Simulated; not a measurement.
# ScSi with a Sc vacancy: unfolded bands, part 2 of 3

How much of the parent's band structure survives the defect in ScSi with a Sc vacancy?

DFT, PBEsol, plane-wave PAW, default files, scalar-relativistic.

So far. Step 2 (The host crystal): At -2.8 GPa the cell is away from the equilibrium volume of this level: left free, it would shrink.

**4. Effective bands (continued)**

A(k,E), total over k along the path and E. Zero: Fermi level.

Ten even steps from '_' (0.02 eV⁻¹) to '@' (3.46 eV⁻¹), each cell a mean:
```
==++++++****==++##****++==++++++++++--::::::--======....::++
****##%%%%@@%%##**++++++====**==----............::--==::--==
--======--==##**++****++**==----::..____________....--++====
==--::::::::--++======++++++====--..____________....::****--
--------::----::......::::--==****--..____....::--==++--==++
..::::--====--....____......::--====--::::--====----......::
==========--::--........::----....==++****++::......____::--
====++****====++====::--++==--....::++++++--....____..::====
====****++======****##%%++======----======++--::..::--++::..
::----....::....::----::..::::------------++####****++::____
::::______....____________::::==--....==++++**##**==::..____
..__________::__________..::....--..--........::==++++--....
____________....______..::______..::..____________..::++**++
______________::::..::--________________________________..::
________________::==++--..__________________________________
::..____________----....::--::::::__________________________
..::..______..::..________........::________________________
____::::....::..__________________..________________________
______::::::________________________::______________________
____________________________________....__..::--==++====--::
______________________________________==++****==------==++++
______________________________________::::....______________
```
Columns: k along the path (Å⁻¹) from 0 to 4.64 (not evenly spaced); rows upwards: E (eV) from -8.7 to 2.45.

Peaks of A(k,E) at the labelled points: for each region the eleven nearest the zero at most, each over 6 % of that point's highest, less those above the energy where the solved bands run out; weight and spread sum the levels within three half widths or 0.3 eV, so near peaks share levels. Peaks of the spectral function, the first 40 of 49 rows:

```csv
point,weight on,E (eV),A (1/eV),weight near the peak,rms spread of levels (eV)
Γ,total,-5.6,1.511,0.986,0.052
Γ,total,-2.98,1.253,1.019,0.249
Γ,total,-2.64,0.891,1.15,0.346
Γ,total,-1.9,1.811,1.987,0.318
Γ,total,-1.32,1.993,2.695,0.424
Γ,total,-0.84,1.78,1.838,0.246
Γ,total,0.32,1.742,1.711,0.238
Γ,total,1.88,2.651,2.95,0.307
Y,total,-6.86,1.553,0.966,0
Y,total,-1.56,3.409,2.927,0.239
Y,total,-0.8,2.015,1.486,0.246
Y,total,-0.1,1.801,1.11,0.137
Y,total,1.62,3.158,3.322,0.301
Y,total,2.22,2.197,3.27,0.349
C_0,total,-5.52,1.646,0.968,0
C_0,total,-4.68,1.656,0.968,0
C_0,total,-1.68,2.606,2.885,0.251
C_0,total,0.92,2.645,2.185,0.237
C_0,total,1.62,2.299,2.788,0.33
C_0,total,2.1,2.879,3.807,0.368
SIGMA_0,total,-5.52,1.646,0.968,0
SIGMA_0,total,-4.68,1.656,0.968,0
SIGMA_0,total,-1.68,2.606,2.885,0.251
SIGMA_0,total,0.92,2.645,2.185,0.237
SIGMA_0,total,1.62,2.299,2.788,0.33
SIGMA_0,total,2.1,2.879,3.807,0.368
Z,total,-8.16,3.128,1.983,0.041
Z,total,-2.78,2.491,1.947,0.128
Z,total,-1.66,1.912,1.995,0.274
Z,total,-0.9,3.275,2.662,0.185
Z,total,1.34,0.269,0.199,0.372
Z,total,2.36,0.953,1.542,0.339
A_0,total,-7.68,3.075,1.987,0.043
A_0,total,-3.24,2.741,1.928,0.106
A_0,total,-2.38,2.969,1.933,0.102
A_0,total,0.04,2.427,1.755,0.158
A_0,total,1.98,2.126,1.662,0.193
E_0,total,-7.68,3.075,1.987,0.043
E_0,total,-3.24,2.741,1.928,0.106
E_0,total,-2.38,2.969,1.933,0.102
```

The DOS has structure finer than the step of the table below, so its rows give means over 1 eV, whole bins alone (the curve runs from -29.7 to 2.23 eV). Peaks (eV: height): total -27.8: 150; Si 3p -6.4: 1.54, -3.2: 6.12, -2.2: 9.52, -1.9: 9.76; Sc 3d 0.1: 7.70; Si 3s -9.9: 3.58, -7.1: 2.49, -6.4: 3.76, -5.6: 2.42; Sc 4s -10.3: 0.858, -6.3: 0.560, -4.1: 0.760, -2.2: 0.512.

* holds the states left over by the projection beside any projected weight of its own. DOS against E, zero at the Fermi level; means over each step; values in states/eV/cell:

| E (eV) | total | Si 3p | Sc 3d | Si 3s | Sc 4s | Sc 4p* | Sc 3p |
| --- | --- | --- | --- | --- | --- | --- | --- |
| -29 | 0 | 0 | 0 | 0 | 0 | 0 | 0 |
| -28 | 41.5 | 0.369 | 0.0401 | 0.0648 | 0.0457 | 0 | 41.0 |
| -27 | 0.459 | 0.00205 | 3.5e-4 | 2.3e-4 | 2.9e-4 | 0 | 0.456 |
| -26 | 0 | 0 | 0 | 0 | 0 | 0 | 0 |
| -25 | 0 | 0 | 0 | 0 | 0 | 0 | 0 |
| -24 | 0 | 0 | 0 | 0 | 0 | 0 | 0 |
| -23 | 0 | 0 | 0 | 0 | 0 | 0 | 0 |
| -22 | 0 | 0 | 0 | 0 | 0 | 0 | 0 |
| -21 | 0 | 0 | 0 | 0 | 0 | 0 | 0 |
| -20 | 0 | 0 | 0 | 0 | 0 | 0 | 0 |
| -19 | 0 | 0 | 0 | 0 | 0 | 0 | 0 |
| -18 | 0 | 0 | 0 | 0 | 0 | 0 | 0 |
| -17 | 0 | 0 | 0 | 0 | 0 | 0 | 0 |
| -16 | 0 | 0 | 0 | 0 | 0 | 0 | 0 |
| -15 | 0 | 0 | 0 | 0 | 0 | 0 | 0 |
| -14 | 0 | 0 | 0 | 0 | 0 | 0 | 0 |
| -13 | 0 | 0 | 0 | 0 | 0 | 0 | 0 |
| -12 | 0 | 0 | 0 | 0 | 0 | 0 | 0 |
| -11 | 0.293 | 0.0232 | 0.00368 | 0.160 | 0.104 | 0.00202 | 0 |
| -10 | 3.86 | 0.529 | 0.180 | 2.46 | 0.642 | 0.0533 | 0 |
| -9 | 2.58 | 0.577 | 0.199 | 1.56 | 0.206 | 0.0380 | 0 |
| -8 | 1.92 | 0.496 | 0.219 | 1.12 | 0.0661 | 0.0275 | 0 |
| -7 | 1.78 | 0.467 | 0.208 | 0.963 | 0.115 | 0.0255 | 0 |
| -6 | 4.40 | 1.09 | 0.620 | 2.22 | 0.408 | 0.0605 | 0 |
| -5 | 1.75 | 0.729 | 0.239 | 0.568 | 0.188 | 0.0224 | 0 |
| -4 | 5.11 | 3.45 | 0.621 | 0.325 | 0.625 | 0.0943 | 0 |
| -3 | 7.32 | 4.95 | 1.35 | 0.404 | 0.458 | 0.157 | 0 |
| -2 | 12.4 | 7.92 | 3.43 | 0.393 | 0.373 | 0.321 | 0 |
| -1 | 7.31 | 2.90 | 3.88 | 0.156 | 0.115 | 0.258 | 0 |
| 0 | 8.78 | 1.65 | 6.37 | 0.101 | 0.174 | 0.486 | 0 |
| 1 | 8.74 | 1.05 | 6.91 | 0.123 | 0.137 | 0.518 | 0 |

Sums over each group's atoms; a table of it gives point samples, which can step over narrow peaks. The DOS of the group by E, zero at the Fermi level; values in states/eV:

```csv
E (eV),Si: Si 3p,Sc: Sc 3d,Si: Si 3s,Sc: Sc 4s,Sc: Sc 3p
-28,0.342,0.0314,0.0725,0.0379,15.4
-26,0,0,0,0,0
-24,0,0,0,0,0
-22,0,0,0,0,0
-20,0,0,0,0,0
-18,0,0,0,0,0
-16,0,0,0,0,0
-14,0,0,0,0,0
-12,0,0,0,0,0
-10,0.601,0.200,2.88,0.752,0
-8,0.526,0.160,1.09,0.117,0
-6,0.837,0.435,1.63,0.390,0
-4,3.77,0.612,0.317,0.722,0
-2,8.01,3.34,0.370,0.381,0
0,1.76,6.85,0.118,0.173,0
2,1.33,11.3,0.336,0.246,0
```

Simulated valence spectra by photon energy, shown to 13 eV, since a deeper line would dwarf them at some energies; the 100 % can be that line's tail at the edge; this run's widths, added to any smearing of the DOS itself: Gaussian 0.6 eV, Lorentzian 0.1 eV. Table of intensity by binding energy, zero at the Fermi level; values in % of the maximum within 13 eV:

```
binding energy (eV)  21.2 eV  150 eV  1486.7 eV  2984.3 eV  8047.8 eV
                 -1     1.39    1.41      0.704      0.439      0.306
                  0     59.1    53.7       16.7       8.59       5.20
                  1     75.8    76.4       31.6       17.4       10.7
                  2     75.7    98.4       65.1       40.7       27.6
                  3     34.5    53.1       48.7       34.8       27.6
                  4     17.4    31.9       38.3       30.2       26.7
                  5     6.38    11.7       24.9       23.1       22.2
                  6     14.8    28.1       79.4       77.1       75.9
                  7     7.55    15.5       46.1       44.7       43.6
                  8     6.15    13.7       43.1       41.8       40.7
                  9     6.64    16.8       58.9       57.9       57.0
                 10     7.59    23.0       95.8       96.2       96.6
                 11    0.554    1.86       8.16       8.25       8.41
                 12        -   0.299      0.968      0.878      0.799
```

Maxima picked by a test of local sharpness, so broad peaks and shoulders can be missing; peaks within 0.45 eV of a curve's cut are left out. Valence peaks, by row:

```
photon energy (eV)  binding energy (eV)  height (% of the maximum within 13 eV)  main shell  its share (%)
              21.2                 9.75                                   8.522       Sc 3d          52.54
              21.2                 5.75                                   15.58       Sc 3d          76.96
              21.2                 1.75                                   79.68       Sc 3d          89.73
              21.2                 0.45                                     100       Sc 3d          97.63
               150                 27.8                                    1312       Sc 3p           99.7
               150                  9.8                                    24.7       Si 3s           68.3
               150                  5.8                                   28.36       Si 3s          43.88
               150                  1.9                                     100       Sc 3d          57.82
               150                  0.5                                    92.3       Sc 3d          87.67
              1487                 27.8                                    4434       Sc 3p          99.86
              1487                 9.85                                     100       Si 3s          89.09
              1487                 7.95                                   43.22       Si 3s          89.94
              1487                 6.15                                   80.66       Si 3s          85.53
              1487                 3.15                                   49.21       Si 3p          48.71
              1487                 2.05                                   65.65       Si 3p          55.91
              2984                 27.8                                    2885       Sc 3p          99.83
              2984                 9.85                                     100       Si 3s          89.69
              2984                 6.15                                   78.57       Si 3s          88.39
              2984                  3.2                                   35.65       Si 3s          41.69
              2984                 2.15                                   41.89       Si 3p          42.82
              8048                 27.8                                    1392       Sc 3p          99.69
              8048                 9.85                                     100       Si 3s          88.67
              8048                 6.15                                   77.38       Si 3s          88.73
              8048                 3.25                                   28.83       Si 3s          50.94
              8048                 2.25                                   29.75       Si 3s          49.31
```

The intensity has structure finer than the step of the table below, so its rows give means over 1 eV, whole bins alone (the curve runs from -29.7 to 1.43 eV). Peaks (eV: height): Sc L-alpha -0.5: 99.9; Si K-beta -2.1: 99.8; Si K-beta, E along x -1.9: 145; Si K-beta, E along y -2.2: 98.5; Si K-beta, E along z -7.9: 19.8, -3.2: 70.8.

Shapes are the site's partial DOS without matrix elements, which overweights lines from ligand s bands. The intensity by emission energy less the core level's binding energy, zero at the Fermi level; means over each step; values in % of the unpolarised maximum:

```
emission energy less the core level's binding energy (eV)  Sc L-alpha  Si K-beta  Si K-beta, E along x  Si K-beta, E along y  Si K-beta, E along z  Si L2,3
                                                      -29      0.0402      0.469                 0.564                 0.438                 0.405   0.0137
                                                      -28       0.650       3.54                  4.31                  3.27                  3.06     2.05
                                                      -27       0.159       1.19                  1.42                  1.10                  1.04    0.204
                                                      -26      0.0251      0.204                 0.236                 0.194                 0.183  0.00417
                                                      -25      0.0208      0.118                 0.131                 0.115                 0.109  0.00339
                                                      -24      0.0209     0.0976                 0.104                0.0970                0.0917  0.00344
                                                      -23      0.0222     0.0934                0.0967                0.0940                0.0893  0.00373
                                                      -22      0.0241     0.0960                0.0972                0.0975                0.0930  0.00420
                                                      -21      0.0266      0.103                 0.102                 0.105                 0.101  0.00482
                                                      -20      0.0297      0.113                 0.110                 0.116                 0.112  0.00565
                                                      -19      0.0335      0.127                 0.121                 0.131                 0.127  0.00674
                                                      -18      0.0383      0.144                 0.135                 0.150                 0.147  0.00823
                                                      -17      0.0443      0.168                 0.154                 0.175                 0.174   0.0103
                                                      -16      0.0521      0.199                 0.177                 0.210                 0.211   0.0134
                                                      -15      0.0625      0.243                 0.206                 0.258                 0.263   0.0182
                                                      -14      0.0774      0.307                 0.245                 0.332                 0.342   0.0265
                                                      -13       0.101      0.413                 0.298                 0.462                 0.477   0.0436
                                                      -12       0.147      0.640                 0.380                 0.778                 0.762   0.0939
                                                      -11       0.475       1.88                 0.605                  3.04                  1.98     8.83
                                                      -10        3.52       7.10                  1.27                  10.7                  9.32     80.7
                                                       -9        4.38       8.68                  1.35                  6.97                  17.7     55.9
                                                       -8        4.49       8.27                  1.56                  3.95                  19.3     38.3
                                                       -7        5.81       9.92                  2.46                  8.86                  18.4     40.3
                                                       -6        11.2       15.4                  6.33                  26.0                  13.7     69.9
                                                       -5        7.01       19.3                  18.5                  24.7                  14.5     22.4
                                                       -4        14.0       48.6                  53.4                  47.0                  45.3     11.2
                                                       -3        30.5       73.3                  75.2                  77.2                  67.5     14.2
                                                       -2        64.7       92.8                   131                  90.1                  57.6     13.1
                                                       -1        79.1       48.9                  77.4                  40.4                  28.6     5.55
                                                        0        57.7       17.4                  19.4                  13.8                  17.5     2.02
```

Sums over each group's atoms; left-over states aren't shared out by site. Site centres, by row:

```
group  element  shell  occupied states  centre of occupied part (eV)  centre up to the window's top (eV)
   Sc       Sc     4s            3.431                        -5.896                              -5.103
   Sc       Sc     3p            41.47                        -27.78                              -27.78
   Sc       Sc     3d            13.95                        -2.179                             -0.1291
   Si       Si     3s            10.44                        -7.436                              -7.076
   Si       Si     3p            24.41                        -3.535                              -3.036
```

Window up to 2.2 eV. Shell moments, by row:

| element | shell | occupied states an atom | centre of occupied part (eV) | rms width of occupied part (eV) | centre up to the window's top (eV) | rms width up to the window's top (eV) |
| --- | --- | --- | --- | --- | --- | --- |
| Sc | 4s | 0.4901 | -5.896 | 4.017 | -5.103 | 4.416 |
| Sc | 3p | 5.924 | -27.78 | 0.1023 | -27.78 | 0.1023 |
| Sc | 4p* | 0.1847 | -2.742 | 2.659 | -0.6239 | 2.776 |
| Sc | 3d | 1.993 | -2.179 | 2.556 | -0.1291 | 2.449 |
| Si | 3s | 1.305 | -7.436 | 2.915 | -7.076 | 3.358 |
| Si | 3p | 3.051 | -3.535 | 3.688 | -3.036 | 3.782 |

Broadened DOS, unweighted empty DOS against E, zero at the Fermi level; read off at these points:

```csv
E (eV),"broadened DOS, unweighted empty DOS (states/eV/cell)"
-0.93,0.00190
-0.82,0.00764
-0.72,0.0267
-0.62,0.0816
-0.53,0.217
-0.42,0.507
-0.33,1.04
-0.23,1.87
-0.12,3.01
-0.03,4.32
0.07,5.64
0.17,6.75
0.28,7.57
0.38,8.07
0.47,8.33
0.57,8.42
0.68,8.44
0.78,8.43
0.88,8.45
0.97,8.53
1.07,8.70
1.18,8.98
1.27,9.36
1.38,9.83
1.48,10.3
1.57,10.9
1.68,11.5
```

The spectra weight each projected shell by its atomic cross section (Dirac–Hartree–Slater) and angular factor, for unpolarised light with the analyser at 90° from the beam. Broadening, on top of any smearing of the DOS itself: a Gaussian of 0.6 eV and a Lorentzian of 0.1 eV plus 0 times the binding energy (full widths), Fermi edge at 300 K. Curves are cut 10 eV under the photon energy, above any shell that the free atom's threshold puts out of reach, or at the lower edge of the window: 11.2 eV at 21.2 eV, 29.7 eV at 150 eV, 29.7 eV at 1486.7 eV, 29.7 eV at 2984.3 eV and 29.7 eV at 8047.8 eV. A star in tables and legends marks shells that hold the states left over by the projection (0.9 % of the filled ones), a stand-in for orbitals that the files don't project on. Dipole terms alone, which is rough above 3 keV; no background, satellites or final-state effects.

Share of each shell in the spectrum's area (%), by photon energy:

```csv
shell,21.2 eV,150 eV,1486.7 eV,2984.3 eV,8047.8 eV
Sc 4s,0.8,0.4,1.1,1.9,4.3
Sc 3p,0.0,70.5,86.1,82.4,70.9
Sc 3d,87.2,15.7,1.0,0.4,0.1
Si 3s,3.8,4.7,8.9,13.1,23.2
Si 3p,8.1,8.5,2.9,2.1,1.3
```

States with weight above 0.08 nearest the zero at Γ of the zone, within the window kept, -8.7 to 2.5 eV (levels that the program groups as degenerate share a row):

| E (eV) | weight, total |
| --- | --- |
| -1.33 | 0.87 |
| -1.26 | 0.10 |
| -0.83 | 0.87 |
| 0.28 | 0.66 |
| 0.53 | 0.50 |
| 0.68 | 0.11 |
| 0.87 | 0.39 |
| 1.31 | 0.25 |
| 1.41 | 0.19 |
| 1.52 | 0.20 |

States with weight above 0.08 nearest the zero at Y of the zone, within the window kept, -8.7 to 2.5 eV (levels that the program groups as degenerate share a row):

```csv
E (eV),"weight, total"
-1.52,0.58
-1.48,0.52
-1.11,0.35
-0.79,0.86
-0.52,0.11
-0.25,0.16
-0.08,0.79
0.74,0.16
1.02,0.22
1.53,0.46
```

States with weight above 0.08 nearest the zero at C0 of the zone, within the window kept, -8.7 to 2.5 eV (levels that the program groups as degenerate share a row):

```
E (eV)  weight, total
 -1.57           0.16
 -1.41           0.75
 -1.39           0.09
  0.06           0.12
  0.33           0.08
  0.84           0.79
  0.97           0.65
  1.17           0.47
  1.50           0.20
  1.59           0.60
```

States with weight above 0.08 nearest the zero at Σ0 of the zone, within the window kept, -8.7 to 2.5 eV (levels that the program groups as degenerate share a row):

| E (eV) | weight, total |
| --- | --- |
| -1.57 | 0.16 |
| -1.41 | 0.75 |
| -1.39 | 0.09 |
| 0.06 | 0.12 |
| 0.33 | 0.08 |
| 0.84 | 0.79 |
| 0.97 | 0.65 |
| 1.17 | 0.47 |
| 1.50 | 0.20 |
| 1.59 | 0.60 |

The largest force component on a free atom is 0.013 eV/Å, so the atoms are at rest for these settings too. At the Fermi level the DOS is 9.91 states/eV a cell, and on the broadened curves Sc 3d holds 73 % of the total there.

The run (SCF, states at listed k-points and DOS, PBEsol, Sc7Si8, 15 atoms, k-mesh 6×6×4, cutoff 420 eV) took 48 s on 4 threads of Intel Xeon Platinum 8259CL at 2.50GHz (Skylake/Cascade Lake), shared host.

(Continued in part 3 of 3.)

[Logs are printed without paths, hosts, clocks, repeated set-up lines and the standing remarks that a program may print on its own settings, such as how far it seeks lower states.]

[Hosts, paths, dates, database ids (printed as entryN), source tags and the programs' standing remarks are cut or masked in the printed files.]

[Maps of the electrostatic potential energy from the program leave out the sawtooth potential of an applied field or a dipole correction, so their vacuum need not be flat; work functions include it.]
